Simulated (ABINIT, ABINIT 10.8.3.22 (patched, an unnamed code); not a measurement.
# KF (Pm-3m): G0W0 on several meshes in ABINIT

How does the mesh move the gap of KF (Pm-3m)?

Calculated with ABINIT 10.8.3.22 (patched build); LDA and many-body steps on it, plane waves.

## Step 1: Starting point

It takes space group Pm-3m (No. 221, cubic). Conventional cell: a = 3.259 Å, b = 3.259 Å, c = 3.259 Å, α = 90.00°, β = 90.00°, γ = 90.00°. Nearest to K lie 8 F at 2.82 Å. F has 8 K at 2.82 Å nearest. Farther neighbours and most contacts between anions are not listed.

The cell and positions are those that the Materials Project relaxed with its own functionals (PBE, PBE+U or r2SCAN), kept fixed. This is not the form that KF usually takes at ambient conditions.

## Step 2: Empty states on the mesh, 4×4×4 mesh, 94 bands

This step: ABINIT 10.8.3.22 (patched build); DFT, LDA, plane waves, norm-conserving pseudopotentials.

The sums over transitions need many empty states on a uniform mesh; this step solves for them.

run.abi

```
acell 3*1.0 Angstrom
rprim 
  3.258955000000 0.000000000000 0.000000000000
  0.000000000000 3.258955000000 0.000000000000
  0.000000000000 0.000000000000 3.258955000000
ntypat 2
znucl 19 9
natom 2
typat 1 2
xred 
  0.000000000000 0.000000000000 0.000000000000
  0.500000000000 0.500000000000 0.500000000000
pp_dirpath "pseudos"
pseudos "K.upf, F.upf"
ecut 36
ngkpt 4 4 4
nshiftk 1
shiftk 0 0 0
kptopt 1
chksymbreak 0
iscf -2
irdden 1
istwfk *1
nband 94
nbdbuf 8
tolwfr 1e-09
nstep 60
prtvol 0
indata_prefix "in"
outdata_prefix "out"
tmpdata_prefix "tmp"
```

Started as:

```
> abinit run.abi > log
```

Numbers of over 12 decimals in the logs are rounded to 6 here.

The log of the run:

```text
.Version 10.8.3.22 of ABINIT. v10.8.2 released Aug 2026.

 Symmetries : space group Pm -3 m (#221); Bravais cP (primitive cubic)
[... echo of the input left out ...]
== DATASET  1 ==================================================================
-   mpi_nproc: 1, omp_nthreads: -1 (-1 if OMP is not activated)

--- !DatasetInfo
iteration_state: {dtset: 1, }
dimensions: {natom: 2, nkpt: 10, mband: 94, nsppol: 1, nspinor: 1, nspden: 1, mpw: 2469, }
cutoff_energies: {ecut:  36.0, pawecutdg:  -1.0, }
[...]
2.94111    2.99681    2.99681    2.99681    3.00019    3.00019    3.00019    3.03361
   3.03361    3.30868    3.30868    3.31817    3.31817    3.31817    3.37870    3.37870
   3.37870    3.79132    3.79133    3.79487    3.80459    3.80459
 prteigrs : prtvol=0 or 1, do not print more k-points.

== END DATASET(S) ==============================================================
================================================================================

 -outvars: echo values of variables after computation  --------
            nband          94
             nkpt          10
          spgroup         221
 [... the other variables as echoed above ...]

 Calculation completed.
```

Elapsed: 35 s, on 1 MPI rank of Arm Neoverse V2, shared host; peak memory 0.09 GiB.

Numbers from this step:

- gap: 5.937 eV
- k of the valence top: 0.5, 0.5, 0
- k of the conduction bottom: 0, 0, 0
- least direct gap: 5.988 eV
- k points computed: 10
- lowest point of the top converged band, above the valence top: 89.5241 eV

On this mesh the gap is 5.937 eV.

The density comes from a self-consistent run that is not shown.

## Step 3: Screening, 4×4×4 mesh, 40 bands, screening to 114.3 eV

The RPA dielectric matrix is built and inverted for each q.

This step: RPA screening on LDA, plane waves, norm-conserving pseudopotentials.

Edit run.abi of step 2 so:

```diff
@@ -20,10 +20,11 @@
 chksymbreak 0
-iscf -2
-irdden 1
 istwfk *1
-nband 94
-nbdbuf 8
-tolwfr 1e-09
-nstep 60
-prtvol 0
+occopt 1
+irdwfk 1
+optdriver 3
+nband 40
+ecuteps 4.2
+inclvkb 2
+awtr 1
+symchi 1
 indata_prefix "in"
```

Started as:

```
> abinit run.abi > log
```

The log of the run:

```text
.Version 10.8.3.22 of ABINIT. v10.8.2 released Aug 2026.

 Symmetries : space group Pm -3 m (#221); Bravais cP (primitive cubic)
[... echo of the input left out ...]
== DATASET  1 ==================================================================
-   mpi_nproc: 1, omp_nthreads: -1 (-1 if OMP is not activated)

--- !DatasetInfo
iteration_state: {dtset: 1, }
dimensions: {natom: 2, nkpt: 10, mband: 40, nsppol: 1, nspinor: 1, nspden: 1, mpw: 2469, }
cutoff_energies: {ecut:  36.0, pawecutdg:  -1.0, }
electrons: {nelect:   1.60000000E+01, charge:   0.00000000E+00, occopt:   1.00000000E+00, tsmear:   1.00000000E-02, }

 SCREENING: Calculation of the susceptibility and dielectric matrices

 Based on a program developped by R.W. Godby, V. Olevano, G. Onida, and L. Reining.
 Incorporated in ABINIT by V. Olevano, G.-M. Rignanese, and M. Torrent.
.Using double precision arithmetic ; gwpc =  8

[... cell and pseudopotentials left out ...]
--------------------------------------------------------------------------------

 ==== K-mesh for the wavefunctions ====
 Number of points in the irreducible wedge :    10
[... list of points left out ...]
 Together with 48 symmetry operations and time-reversal symmetry
 yields    64 points in the full Brillouin Zone.

 ==== Q-mesh for the screening function ====
 Number of points in the irreducible wedge :    10
[... list of points left out ...]
 Together with 48 symmetry operations and time-reversal symmetry
 yields    64 points in the full Brillouin Zone.

 setmesh: FFT mesh size selected  =    24x   24x   24
          total number of points  =        13824

 vcoul_init : cutoff-mode = AUXILIARY_FUNCTION
 q-points for optical limit:   1
     1)      0.000010    0.000020    0.000030

- screening: taking advantage of time-reversal symmetry
- Maximum band index for partially occupied states nbvw = 8
- Remaining bands to be divided among processors   nbcw = 32
- Number of bands treated by each node ~32

 Number of electrons calculated from density =   16.0000; Expected =   16.0000
 average of density, n =  0.068500
 r_s =    1.5161
 omega_plasma =   25.2464 [eV]

 calculating chi0 at frequencies [eV] :
  1    0.000000E+00    0.000000E+00
  2    0.000000E+00    2.524642E+01

--------------------------------------------------------------------------------
  q-point number  1        q = ( 0.000000, 0.000000, 0.000000) [r.l.u.]
--------------------------------------------------------------------------------
[... chi0 elements left out ...]
 For q-point:  0.000010 0.000020 0.000030
  dielectric constant =   2.0999
  dielectric constant without local fields =   2.2995

  Average fulfillment of the sum rule on Im[epsilon] for q-point    1 :     42.84  [%]
[... wings left out ...]
  q-point number  2        q = ( 0.250000, 0.000000, 0.000000) [r.l.u.]
--------------------------------------------------------------------------------
[... chi0 elements left out ...]
  Average fulfillment of the sum rule on Im[epsilon] for q-point    2 :     59.36  [%]

 [... 8 further q-points ...]
```

The job ended after 13 s (1 MPI rank; peak memory 0.17 GiB).

Numbers from this step:

- ε∞ with local fields, on this mesh, along the program's q direction: 2.100
- the same without local fields: 2.300
- plasma frequency: 25.25 eV
- plane waves in the screening matrix: 93

Local fields lower ε∞ by 9 %. On a Γ-centred mesh this coarse the value itself is usually too large, while a short band sum pulls it down.

## Step 4: 4×4×4

The self-energy is evaluated for the states that the input lists, and the levels follow from it, in one-shot runs by the linearised quasiparticle equation.

This step: G0W0 on LDA, plane waves, norm-conserving pseudopotentials.

Edit run.abi of step 3 so:

```diff
@@ -23,8 +23,17 @@
 irdwfk 1
-optdriver 3
+optdriver 4
 nband 40
+gwcalctyp 0
+ecutsigx 36
+symsigma 1
+nkptgw 2
+kptgw 
+  0.5000000000 0.5000000000 0.0000000000
+  0.0000000000 0.0000000000 0.0000000000
+bdgw 
+  6 10
+  6 11
 ecuteps 4.2
-inclvkb 2
-awtr 1
-symchi 1
+irdscr 1
+ppmodel 1
 indata_prefix "in"
```

Started as:

```
> abinit run.abi > log
```

The log of the run:

```text
.Version 10.8.3.22 of ABINIT. v10.8.2 released Aug 2026.

 Symmetries : space group Pm -3 m (#221); Bravais cP (primitive cubic)
[... echo of the input left out ...]
== DATASET  1 ==================================================================
-   mpi_nproc: 1, omp_nthreads: -1 (-1 if OMP is not activated)

--- !DatasetInfo
iteration_state: {dtset: 1, }
dimensions: {natom: 2, nkpt: 10, mband: 40, nsppol: 1, nspinor: 1, nspden: 1, mpw: 2469, }
cutoff_energies: {ecut:  36.0, pawecutdg:  -1.0, }
electrons: {nelect:   1.60000000E+01, charge:   0.00000000E+00, occopt:   1.00000000E+00, tsmear:   1.00000000E-02, }

 SIGMA: Calculation of the GW corrections

 Based on a program developped by R.W. Godby, V. Olevano, G. Onida, and L. Reining.
 Incorporated in ABINIT by V. Olevano, G.-M. Rignanese, and M. Torrent.
.Using double precision arithmetic ; gwpc =  8

[... cell and pseudopotentials left out ...]
--------------------------------------------------------------------------------

 ==== K-mesh for the wavefunctions ====
 Number of points in the irreducible wedge :    10
[... list of points left out ...]
 Together with 48 symmetry operations and time-reversal symmetry
 yields    64 points in the full Brillouin Zone.

 ==== Q-mesh for screening function ====
 Number of points in the irreducible wedge :    10
[... list of points left out ...]
 Together with 48 symmetry operations and time-reversal symmetry
 yields    64 points in the full Brillouin Zone.

 vcoul_init : cutoff-mode = AUXILIARY_FUNCTION
 q-points for optical limit:   1
     1)      0.000010    0.000020    0.000030
 setmesh: FFT mesh size selected  =    36x   36x   36
          total number of points  =        46656

 Number of electrons calculated from density =   16.0000; Expected =   16.0000
 average of density, n =  0.068500
 r_s =    1.5161
 omega_plasma =   25.2464 [eV]

 === KS Band Gaps ===
  >>>> For spin  1
   Minimum direct gap =   5.9874 [eV], located at k-point      :   0.0000  0.0000  0.0000
   Fundamental gap    =   5.9367 [eV], Top of valence bands at :   0.5000  0.5000  0.0000
                                       Bottom of conduction at :   0.0000  0.0000  0.0000
 SIGMA fundamental parameters:
 PLASMON POLE MODEL  1
 number of plane-waves for SigmaX                 2469
 number of plane-waves for SigmaC and W             93
 number of plane-waves for wavefunctions          2469
 number of bands                                    40
 number of independent spin polarizations            1
 number of spinorial components                      1
 number of k-points in IBZ                          10
 number of q-points in IBZ                          10
 number of symmetry operations                      48
 number of k-points in BZ                           64
 number of q-points in BZ                           64
 number of frequencies for dSigma/dE                 9
 frequency step for dSigma/dE [eV]                0.25
 number of omega for Sigma on real axis              0
 max omega for Sigma on real axis  [eV]           0.00
 zcut for avoiding poles [eV]                     0.10

 EPSILON^-1 parameters (SCR file):
 dimension of the eps^-1 matrix on file             93
 dimension of the eps^-1 matrix used                93
 number of plane-waves for wavefunctions          2469
 number of bands                                    40
 number of q-points in IBZ                          10
 number of frequencies                               2
 number of real frequencies                          1
 number of imag frequencies                          1

 matrix elements of self-energy operator (all in [eV])

 Perturbative Calculation

--- !SelfEnergy_ee
iteration_state: {dtset: 1, }
kpoint     : [   0.500,    0.500,    0.000, ]
spin       : 1
KS_gap     :    8.292
QP_gap     :   13.077
Delta_QP_KS:    4.785
data: !SigmaeeData |
     Band     E0 <VxcDFT>   SigX SigC(E0)      Z dSigC/dE  Sig(E)    E-E0       E
        6   0.146 -20.671 -28.402   4.979   0.810  -0.235 -22.900  -2.229  -2.083
        7   0.146 -20.671 -28.402   4.979   0.810  -0.235 -22.900  -2.229  -2.083
        8   0.768 -21.873 -29.688   5.219   0.807  -0.239 -23.968  -2.095  -1.327
        9   9.060 -11.169  -5.336  -2.804   0.888  -0.126  -8.479   2.690  11.750
       10   9.526 -10.662  -4.631  -2.981   0.887  -0.127  -7.956   2.706  12.233

--- !SelfEnergy_ee
iteration_state: {dtset: 1, }
kpoint     : [   0.000,    0.000,    0.000, ]
spin       : 1
KS_gap     :    5.987
QP_gap     :   10.000
Delta_QP_KS:    4.012
data: !SigmaeeData |
     Band     E0 <VxcDFT>   SigX SigC(E0)      Z dSigC/dE  Sig(E)    E-E0       E
        6   0.717 -21.747 -29.513   5.159   0.808  -0.238 -23.853  -2.106  -1.389
        7   0.717 -21.747 -29.513   5.159   0.808  -0.238 -23.853  -2.106  -1.389
        8   0.717 -21.747 -29.513   5.159   0.808  -0.238 -23.853  -2.106  -1.389
        9   6.705 -10.046  -4.987  -2.914   0.889  -0.125  -8.140   1.906   8.611
       10   8.882 -10.760  -4.750  -2.853   0.889  -0.125  -7.955   2.805  11.687
       11   8.882 -10.760  -4.750  -2.853   0.889  -0.125  -7.955   2.805  11.687

== END DATASET(S) ==============================================================
================================================================================

 -outvars: echo values of variables after computation  --------
           etotal      0.0000000000E+00
            nband          40
             nkpt          10
          spgroup         221
 [... the other variables as echoed above ...]

 Calculation completed.
```

The job ended after 4.8 s (1 MPI rank; peak memory 0.17 GiB).

Numbers from this step:

```yaml
g0w0_gap_on_the_points_computed: 9.938 eV
starting_gap_on_the_mesh: 5.937 eV
k_of_the_valence_top: 0.5, 0.5, 0
k_of_the_conduction_bottom: 0, 0, 0
z_at_the_valence_top: 0.807
z_at_the_conduction_bottom: 0.889
least_direct_g0w0_gap_on_the_computed_points: 10 eV
```

The gap on the mesh goes from 5.94 eV to 9.94 eV, a correction of +4.00 eV.

## Step 5: Empty states on the mesh, 6×6×6 mesh, 44 bands

This step: DFT, LDA, plane waves, norm-conserving pseudopotentials.

Edit run.abi of step 4 so:

```diff
@@ -15,3 +15,3 @@
 ecut 36
-ngkpt 4 4 4
+ngkpt 6 6 6
 nshiftk 1
@@ -20,20 +20,10 @@
 chksymbreak 0
+iscf -2
+irdden 1
 istwfk *1
-occopt 1
-irdwfk 1
-optdriver 4
-nband 40
-gwcalctyp 0
-ecutsigx 36
-symsigma 1
-nkptgw 2
-kptgw 
-  0.5000000000 0.5000000000 0.0000000000
-  0.0000000000 0.0000000000 0.0000000000
-bdgw 
-  6 10
-  6 11
-ecuteps 4.2
-irdscr 1
-ppmodel 1
+nband 44
+nbdbuf 4
+tolwfr 1e-09
+nstep 60
+prtvol 0
 indata_prefix "in"
```

Started as:

```
> abinit run.abi > log
```

The log of the run:

```text
.Version 10.8.3.22 of ABINIT. v10.8.2 released Aug 2026.

 Symmetries : space group Pm -3 m (#221); Bravais cP (primitive cubic)
[... echo of the input left out ...]
== DATASET  1 ==================================================================
-   mpi_nproc: 1, omp_nthreads: -1 (-1 if OMP is not activated)

--- !DatasetInfo
iteration_state: {dtset: 1, }
dimensions: {natom: 2, nkpt: 20, mband: 44, nsppol: 1, nspinor: 1, nspden: 1, mpw: 2469, }
cutoff_energies: {ecut:  36.0, pawecutdg:  -1.0, }
[...]
1.16254    1.16254    1.22717    1.22717    1.37807    1.47519    1.47519    1.47519
   1.71862    1.71862    1.71862    1.74763    1.74763    1.74763    1.85958    2.01439
   2.01439    2.13559    2.17048    2.17050
 prteigrs : prtvol=0 or 1, do not print more k-points.

== END DATASET(S) ==============================================================
================================================================================

 -outvars: echo values of variables after computation  --------
            nband          44
             nkpt          20
          spgroup         221
 [... the other variables as echoed above ...]

 Calculation completed.
```

Run time: 24 s. Hardware: 1 MPI rank; peak memory 0.09 GiB.

This step gave:

* gap: 5.937 eV
* k of the valence top: 0.5, 0.5, 0
* k of the conduction bottom: 0, 0, 0
* least direct gap: 5.988 eV
* k points computed: 20
* lowest point of the top converged band, above the valence top: 48.44 eV

On this mesh the gap is 5.937 eV.

(Continued in part 2 of 2.)

[Paths, hosts, dates, memory and timing lines, banners, echoed tables and standing remarks are left out of the program output.]

[Logs are printed without paths, hosts, clocks, repeated set-up lines and the standing remarks that a program may print on its own settings, such as how far it seeks lower states.]

[Runs of the session that timed out or met a known fault of the program may be left out.]

[Hosts, paths, dates, database ids (printed as entryN), source tags and the programs' standing remarks are cut or masked in the printed files.]

[G0W0 gaps are taken among the corrected bands and points alone; a level outside them can change the order at an edge.]

[Where the unnamed code stands beside ABINIT at settings called matched, ABINIT's density can come from a denser mesh and the files from another edition; pairs whose starting gaps differed by over 0.03 eV were left out, so agreement reads better than it is.]
